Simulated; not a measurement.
# PrCd: which magnetic order is lowest, part 2 of 2

A self-consistent run ends on one state, which hangs on the start. Several orders of PrCd are therefore started and their energies compared.

Plane-wave spin-polarised DFT; first run at PBEsol with U = 3.6 eV on Pr f; each input names its own settings.

So far, largest site moment (μB): step 2 (start 1: ferro +) 2.55; step 3 (order 2, typed as antiferro q=(0,1/2,1/2) +−) 2.15.

In doubt: a part-filled 4f shell, where there is one, can sit in one of many states (steps 4, 5), so energies may not be the lowest and differences between runs may mislead; couplings from runs with rigid moments are approximate, which bears on exchange couplings and what follows from them; derivatives with an open 4f shell can jump between states (in some of the runs), which bears on exchange couplings and what follows from them.

### Step 4. Order 3, typed as antiferro q=(1/2,1/2,1/2) +−

Level of this step: PBEsol with U = 3.6 eV on Pr f; plane-wave spin-polarised DFT, collinear, default PAW files, self-consistent single point.

The density is converged from the given moments; the state reached depends on that start.

This order needs a doubled cell of 4 atoms.

This run holds the same structure in another cell (a 3.820 → 7.640 Å, b 7.640 → 5.402 Å, α 45.0 → 60.0°, β 90.0 → 45.0°, γ 90.0 → 45.0°).

input.yaml reads:

```yaml
crystal:
  lattice:
    - [7.64, 0.0, 0.0]
    - [3.82, 3.82, 0.0]
    - [3.82, 0.0, 3.82]
  atoms:
    - { symbol: Pr, position: [0.75, 0.5, 0.5], spin: 2.0 }
    - { symbol: Pr, position: [0.25, 0.5, 0.5], spin: -2.0 }
    - { symbol: Cd, position: [0.0, 0.0, 0.0] }
    - { symbol: Cd, position: [0.5, 0.0, 0.0] }
magnetization:
  spin_polarized: true
kpoints:
  mp_grid: { grid: [5, 10, 10] }
hamiltonian:
  xc: pbesol
  hubbard: { sites: [{ species: Pr, l: f, u_eff: 3.6 }] }
scf:
  occupations: { method: fermi_dirac, width: 0.05 }
  lower_state_search: "off"
checkpoint:
  write: ground.run
  compress: false
  write_wavefunctions: false
  write_every: 100000
```

Launch:

```sh
$ dft run input.yaml --threads 2 --pin off --max-ram 5120MiB --backend cpu --events-out ev --progress --plain --runs-dir out
```

Numbers of over 12 decimals in the logs are rounded to 6 here.

Output:

```text
[...]
Crystal: 4 atoms, lattice volume = 111.486 Å³
Basis set: ecut = 420 eV, 2109 PW (Γ)
Bands: 42, of which v1, the nominal top of the filled ones, is band 33 counted from 1 (32 counted from 0)
Symmetry: 48 space group operations
[...]
k-points: 28 of 500
[...]
Starting moments: Σ|m| = 4 μB on 2 of 4 sites
[...]
k-point 1 ↑: bands = [... 29 lower, 11.2198, 11.2198, 12.9120, 12.9232, 13.0155, 13.0303, 13.0303, 13.5031, ... 13 higher]
  k-point 2 ↑: bands = [... 29 lower, 11.6454, 11.6454, 12.7754, 12.9611, 13.0090, 13.0395, 13.0395, 14.6495, ... 13 higher]
  k-point 27 ↓: bands = [... 29 lower, 12.4486, 12.5708, 12.8116, 12.9952, 13.0149, 13.0480, 13.1017, 14.2993, ... 13 higher]
Occupation matrices written to <dir>
[key lines of the parts left out:]
SCF converged after 39 iterations (36 of them on 42 bands)
Magnetization: 0.0000 μB (33.0000 up, 33.0000 down)
Free energy (F): -30048.451121 eV
Fermi energy:    13.023091 eV
```

Run time: 18 s. Hardware: 2 threads of Arm Neoverse V2, shared host; peak memory 0.61 GiB.

Site moment by atom:

```
atom  site moment (μB)
 Pr1              2.24
 Pr2             -2.24
 Cd3              0.00
 Cd4              0.00
```

The run ends antiferromagnetic, with moments up to 2.24 μB, 159 meV an atom above the first run in free energy.

### Step 5. Order 4, typed as antiferro q=(0,0,1/2) +−

A self-consistent run from these starting moments shows which magnetic state they lead to.

This order needs a doubled cell of 4 atoms.

This run holds the same structure in another cell (a 7.640 → 3.820 Å, b 5.402 → 3.820 Å, c 5.402 → 7.640 Å, α 60.0 → 90.0°, β 45.0 → 90.0°, γ 45.0 → 90.0°).

input.yaml, the sections that differ from step 4:

```yaml
crystal:
  lattice:
    - [3.82, 0.0, 0.0]
    - [0.0, 3.82, 0.0]
    - [0.0, 0.0, 7.64]
  atoms:
    - { symbol: Pr, position: [0.5, 0.5, 0.25], spin: 2.0 }
    - { symbol: Pr, position: [0.5, 0.5, 0.75], spin: -2.0 }
    - { symbol: Cd, position: [0.0, 0.0, 0.0] }
    - { symbol: Cd, position: [0.0, 0.0, 0.5] }
kpoints:
  mp_grid: { grid: [10, 10, 5] }
# magnetization, hamiltonian, scf, checkpoint: as in step 4
```

Output:

```text
[...]
Crystal: 4 atoms, lattice volume = 111.486 Å³
Basis set: ecut = 420 eV, 2153 PW (Γ)
Bands: 42, of which v1, the nominal top of the filled ones, is band 33 counted from 1 (32 counted from 0)
Symmetry: 16 space group operations
[...]
k-points: 63 of 500
[...]
Starting moments: Σ|m| = 4 μB on 2 of 4 sites
[...]
k-point 1 ↑: bands = [... 29 lower, 9.8921, 11.0421, 12.5486, 12.8750, 13.3806, 13.5600, 13.6582, 13.6582, ... 13 higher]
  k-point 2 ↑: bands = [... 29 lower, 9.8889, 12.0695, 12.5527, 12.7772, 13.3680, 13.5600, 13.6584, 13.6584, ... 13 higher]
  k-point 62 ↓: bands = [... 29 lower, 9.9624, 11.6077, 11.6077, 12.2824, 12.2824, 13.2812, 13.7375, 13.7375, ... 13 higher]
Occupation matrices written to <dir>
[key lines of the parts left out:]
SCF converged after 24 iterations (22 of them on 42 bands)
Magnetization: 0.0000 μB (33.0000 up, 33.0000 down)
Free energy (F): -30050.528231 eV
Fermi energy:    13.035502 eV
```

It took 30 s on 2 threads; peak memory 0.81 GiB; 60 s of CPU time.

The run ends antiferromagnetic, with moments up to 2.18 μB, 360 meV an atom below the first run in free energy.

### Step 6. Ranking

Lowest of the starts tried; no proof of the ground state. Ranking, by row:

```
                 typed order        final state  order kept  energy over the lowest (meV an atom)  energy (meV a magnetic atom)  largest moment (μB)  net moment (μB a cell)  atoms
    antiferro q=(0,0,1/2) +-  antiferromagnetic         yes                                     0                             0                2.182                       0      4
  antiferro q=(0,1/2,1/2) +-  antiferromagnetic         yes                                 71.88                         143.8                2.149                       0      4
                     ferro +      ferromagnetic         yes                                 359.8                         719.6                2.552                     2.8      2
antiferro q=(1/2,1/2,1/2) +-  antiferromagnetic         yes                                 519.3                          1039                2.242                       0      4
```

### Step 7. Against a Heisenberg model

Couplings from a run on the lowest state (rigid moments), the nearest shells, then any above a tenth of the largest J:

```
 pair  distance (Å)  mean J (meV)  range within the shell (meV)
Pr–Pr          3.82          4.26                           3.9
Pr–Pr          5.40         0.185                        0.0058
Pr–Pr          6.62        -0.104                             0
Pr–Pr          7.64        0.0445                        0.0062
Pr–Pr          8.54         0.115                         0.037
Pr–Pr          9.36        0.0217                        0.0058
```

With E = −Σ J e·e over ordered pairs, summed pair by pair out to 10.80 Å, the orders cost (meV a magnetic atom):

```
                 typed order  self-consistent  from the couplings
    antiferro q=(0,0,1/2) +-              0.0                 0.0
  antiferro q=(0,1/2,1/2) +-            143.8                25.4
                     ferro +            719.6               -10.9
antiferro q=(1/2,1/2,1/2) +-           1038.6                44.1
```

### Step 8. Summary of results

| Item | Value |
| --- | --- |
| lowest state found | antiferromagnetic (typed antiferro q=(0,0,1/2) +−) |
| largest site moment in that state | 2.18 μB |
| net moment a cell in that state | 0 μB |
| next state | antiferromagnetic, 144 meV a magnetic atom higher |

Of the runs that finished, the antiferromagnetic state from the start «antiferro q=(0,0,1/2) +−» lies lowest, with moments up to 2.18 μB, 144 meV a magnetic atom below the next, another antiferromagnetic state. A coupling run on the lowest state with moments reads a negative rotation (-20 meV a cell at q = (0.00, 0.00, 0.00) of its cell, a point of a coarse mesh), so another order, collinear or not, may lie lower; for orders in the ranking the self-consistent energies outweigh this reading. The couplings rank the orders otherwise than the self-consistent runs; why was not tested.

**Limits.** Only free energies at a smearing of 0.05 eV are compared; with states at the Fermi level the differences shift at zero width. Only 4 distinct collinear end states were compared; further patterns, canted and longer-period orders are not in the ranking. The cell is a database entry; whether it is the phase that this substance takes at low temperature was not checked, so the results belong to this structure alone. The program's own search for lower states was off in the run that this rests on. The orders lie much further apart than the couplings allow: they ended in unlike orbital states under U, so the ranking is not one of magnetic orders alone and the state may not be the lowest. Open f shells have many stationary orbital fillings and no spin–orbit coupling acts here, so the state need not be the lowest and spin-only moments miss the orbital part.

[Logs and program files are shortened in this print: banners, set-up blocks, solver, clock and traceback lines can be left out without a mark of their own.]

[Logs are printed without paths, hosts, clocks, repeated set-up lines and the standing remarks that a program may print on its own settings, such as how far it seeks lower states.]

[Hosts, paths, dates, database ids (printed as entryN), source tags and the programs' standing remarks are cut or masked in the printed files.]

[Where a cell is said to come from a database of computed structures, the database is the Materials Project.]
